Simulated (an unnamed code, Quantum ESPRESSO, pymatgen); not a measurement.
**How much do settings move the PBE cell of SrVO3?**

The experiment: a structure determination of SrVO3 (doi:10.1016/S0925-8388(02)01349-X, 2003; from the Crystallography Open Database) gives coordinates of symmetry Pm-3m and, in the standard setting, a = 3.8425 Å; the temperature isn't stated. Of 2 other database entries left by a screen for date, conditions and known doubts (one for each paper, copies merged, outliers from papers on other subjects dropped), 2 agree within 0.3 % on the edges; their volumes differ by -0.2 to -0.1 %. The calculations give a static lattice, without the thermal and zero-point expansion that the measured cell holds, so a cell somewhat smaller than measured can be the better one. Before PBE is judged against this, how far do numerical settings move its result?

Calculated with the unnamed code; plane-wave DFT, scalar-relativistic, without spin-orbit coupling; levels PBE, program as each step says.

This is a report of a sequence of runs, with most program output left out.

### 1. Starting point

Symmetry: Pm-3m, No. 221, cubic system. Conventional cell: a = 3.842 Å, b = 3.842 Å, c = 3.842 Å, α = 90.00°, β = 90.00°, γ = 90.00°. Nearest to Sr lie 12 O at 2.72 Å. Nearest to V lie 6 O at 1.92 Å. O has 2 V at 1.92 Å and 4 Sr at 2.72 Å nearest. Farther neighbours and most contacts between anions are not listed.

### 2. PBE, the base run

PBE is the base level; it sets the cell against which the other runs are read. The cutoff is 420 eV.

File input.yaml:

```yaml
crystal:
  lattice:
    - [3.8425, 0.0, 0.0]
    - [0.0, 3.8425, 0.0]
    - [0.0, 0.0, 3.8425]
  atoms:
    - { symbol: Sr, position: [0.0, 0.0, 0.0] }
    - { symbol: V, position: [0.5, 0.5, 0.5], spin: 2.0 }
    - { symbol: O, position: [0.5, 0.0, 0.5] }
    - { symbol: O, position: [0.0, 0.5, 0.5] }
    - { symbol: O, position: [0.5, 0.5, 0.0] }
magnetization:
  spin_polarized: true
kpoints:
  mp_grid: { grid: [7, 7, 7] }
scf:
  occupations: { method: fermi_dirac, width: 0.05 }
hamiltonian:
  xc: pbe
  pseudopotentials: { kind: paw, paw: { folder: soft_1 } }
relax:
  f_tol: 0.01
  max_steps: 60
  cell: { stress_tol: 0.02 }
output:
  forces: true
  stress: true
  write_density: true
  write_potential: true
  elf: true
  volumetric_format: npy
```

Started as:

```console
dft run input.yaml --threads 4 --pin off --max-ram 10240MiB --backend cpu --events-out ev --progress --plain --runs-dir out
```

Wall time 5.4 s (4 threads of AMD EPYC 9R14 (Zen 4), shared host); peak memory 0.5 GiB.

Relaxation path:

```csv
step,energy less that of the first step (eV),largest force component (eV/Å),pressure (GPa),volume (Å³)
1,0.0000,0.0000,2.20,56.73
2,-0.0027,0.0000,0.39,57.27
3,-0.0025,0.0000,0.01,57.39
4*,-0.0047,0.0000,0.06,57.39
5,-0.0046,0.0000,0.00,57.41
6*,-0.0048,0.0000,0.00,57.41
```

Relaxation steps marked * repeat the geometry before them on a plane-wave basis chosen anew for their cell, so energy and pressure can jump there.

Forces are held to the 48 operations that the run works with; a distortion that breaks them can't arise in this run.

```csv
"conventional cell, symmetrised",before,after,change
a (Å),3.842,3.858,+0.4 %
b (Å),3.842,3.858,+0.4 %
c (Å),3.842,3.858,+0.4 %
volume (Å³/atom),11.35,11.48,+1.2 %
```

Final coordinates:

```
Sr V O
1.0
     3.85763    0.00000    0.00000
     0.00000    3.85763    0.00000
     0.00000    0.00000    3.85763
Sr V O
1 1 3
Direct
  0.00000 0.00000 0.00000
  0.50000 0.50000 0.50000
  0.50000 0.00000 0.50000
  0.00000 0.50000 0.50000
  0.50000 0.50000 0.00000
```

Conventional cell: a = 3.8576 Å (+0.39 %); volume 11.481 Å³ an atom; the starting moments died out.

PBE: volume error +1.2 %.

### 3. PBE, k-mesh 5×5×5

This run takes the base input with another k-mesh, to see whether the cell has converged in Brillouin-zone sampling.

input.yaml, as its differences from that of step 2:

```diff
@@ -14,3 +14,3 @@
 kpoints:
-  mp_grid: { grid: [7, 7, 7] }
+  mp_grid: { grid: [5, 5, 5] }
 scf:
@@ -27,5 +27 @@
   stress: true
-  write_density: true
-  write_potential: true
-  elf: true
-  volumetric_format: npy
```

It took 3 s on 4 threads; peak memory 0.46 GiB; 9.9 s of CPU time.

Conventional cell: a = 3.8643 Å (+0.57 %); volume 11.541 Å³ an atom; total moment 0.76 μB a primitive cell.

PBE, k-mesh 5×5×5: volume error +1.7 %, against +1.2 % for PBE; the edges move by 0.17 % at most. The moment changes too, from 0.00 to 0.76 μB, and moment and volume are coupled.

### 4. PBE, cutoff 600 eV

This run takes the base input with another plane-wave cutoff. Stress converges more slowly with the basis than energy does, so cells feel a low cutoff first.

input.yaml, as its differences from that of step 3:

```diff
@@ -14,3 +14,3 @@
 kpoints:
-  mp_grid: { grid: [5, 5, 5] }
+  mp_grid: { grid: [7, 7, 7] }
 scf:
@@ -27 +27,3 @@
   stress: true
+basis:
+  ecutwfc: 600
```

Run time: 4.8 s. Hardware: 4 threads; peak memory 0.56 GiB.

Conventional cell: a = 3.8573 Å (+0.38 %); volume 11.478 Å³ an atom; the starting moments died out.

PBE, cutoff 600 eV: volume error +1.2 %, against +1.2 % for PBE; the edges move by 0.01 % at most.

### 5. PBE, k-mesh 9×9×9

input.yaml, as its differences from that of step 4:

```diff
@@ -14,3 +14,3 @@
 kpoints:
-  mp_grid: { grid: [7, 7, 7] }
+  mp_grid: { grid: [9, 9, 9] }
 scf:
@@ -27,3 +27 @@
   stress: true
-basis:
-  ecutwfc: 600
```

The job ended after 7.3 s (4 threads; peak memory 0.53 GiB).

Conventional cell: a = 3.8594 Å (+0.44 %); volume 11.498 Å³ an atom; total moment 0.33 μB a primitive cell.

PBE, k-mesh 9×9×9: volume error +1.3 %, against +1.2 % for PBE; the edges move by 0.05 % at most. The moment changes too, from 0.00 to 0.33 μB, and moment and volume are coupled.

### 6. PBE, smearing 0.01 eV

This run takes the base input with another smearing width, since occupation smearing acts like an electronic temperature.

input.yaml, as its differences from that of step 5:

```diff
@@ -14,5 +14,5 @@
 kpoints:
-  mp_grid: { grid: [9, 9, 9] }
+  mp_grid: { grid: [7, 7, 7] }
 scf:
-  occupations: { method: fermi_dirac, width: 0.05 }
+  occupations: { method: fermi_dirac, width: 0.01 }
 hamiltonian:
```

Wall time 5.1 s (4 threads); peak memory 0.49 GiB; 17 s of CPU time.

Conventional cell: a = 3.8576 Å (+0.39 %); volume 11.481 Å³ an atom; total moment 0.10 μB a primitive cell.

PBE, smearing 0.01 eV: volume error +1.2 %, against +1.2 % for PBE; the edges move by 0.00 % at most. The moment changes too, from 0.00 to 0.10 μB, and moment and volume are coupled.

### 7. All runs together

```
                  run  Δa (%)  ΔV (%)  wall time
                  PBE   +0.39    +1.2      5.4 s
    PBE, k-mesh 5×5×5   +0.57    +1.7        3 s
   PBE, cutoff 600 eV   +0.38    +1.2      4.8 s
    PBE, k-mesh 9×9×9   +0.44    +1.3      7.3 s
PBE, smearing 0.01 eV   +0.39    +1.2      5.1 s
```

The unnamed code times are on 4 threads of AMD EPYC 9R14 (Zen 4), shared host.

### 8. Summary of results

```yaml
measured_volume: 11.347 Å³ an atom
pbe_base_settings: 11.481 Å³ an atom (+1.2 %)
range_over_the_runs_of_the_table: +1.2 to +1.7 %
```

What this shows: Among the runs of the table, settings move the PBE volume by 0.5 points at most (PBE, k-mesh 5×5×5) and single edges by 0.17 %, against a volume error of +1.2 % in the base run. A denser mesh and a higher cutoff move no edge by more than 0.05 %. Thermal and zero-point motion add to the measured volume, from a few tenths of a percent in stiff or open networks to a few percent in soft salts, soft metals and crystals of the lightest elements. A static lattice lacks it, so the fair target lies below the measured volume, by an amount that wasn't calculated. The other entries differ from the reference by up to 0.2 % in volume. The moments die out at the base settings. An open d shell in such a compound usually keeps local moments, so the runs may describe the wrong state. The series held 22 more runs that this account leaves out, of which 6 used unsound settings on purpose and 2 others didn't finish. Their results may lie outside the ranges given here.

[Logs are printed without paths, hosts, clocks, repeated set-up lines and the standing remarks that a program may print on its own settings, such as how far it seeks lower states.]

[Hosts, paths, dates, database ids (printed as entryN), source tags and the programs' standing remarks are cut or masked in the printed files.]

[Quantum ESPRESSO's closing line is left out.]

[This study's Quantum ESPRESSO runs used version 7.5.]
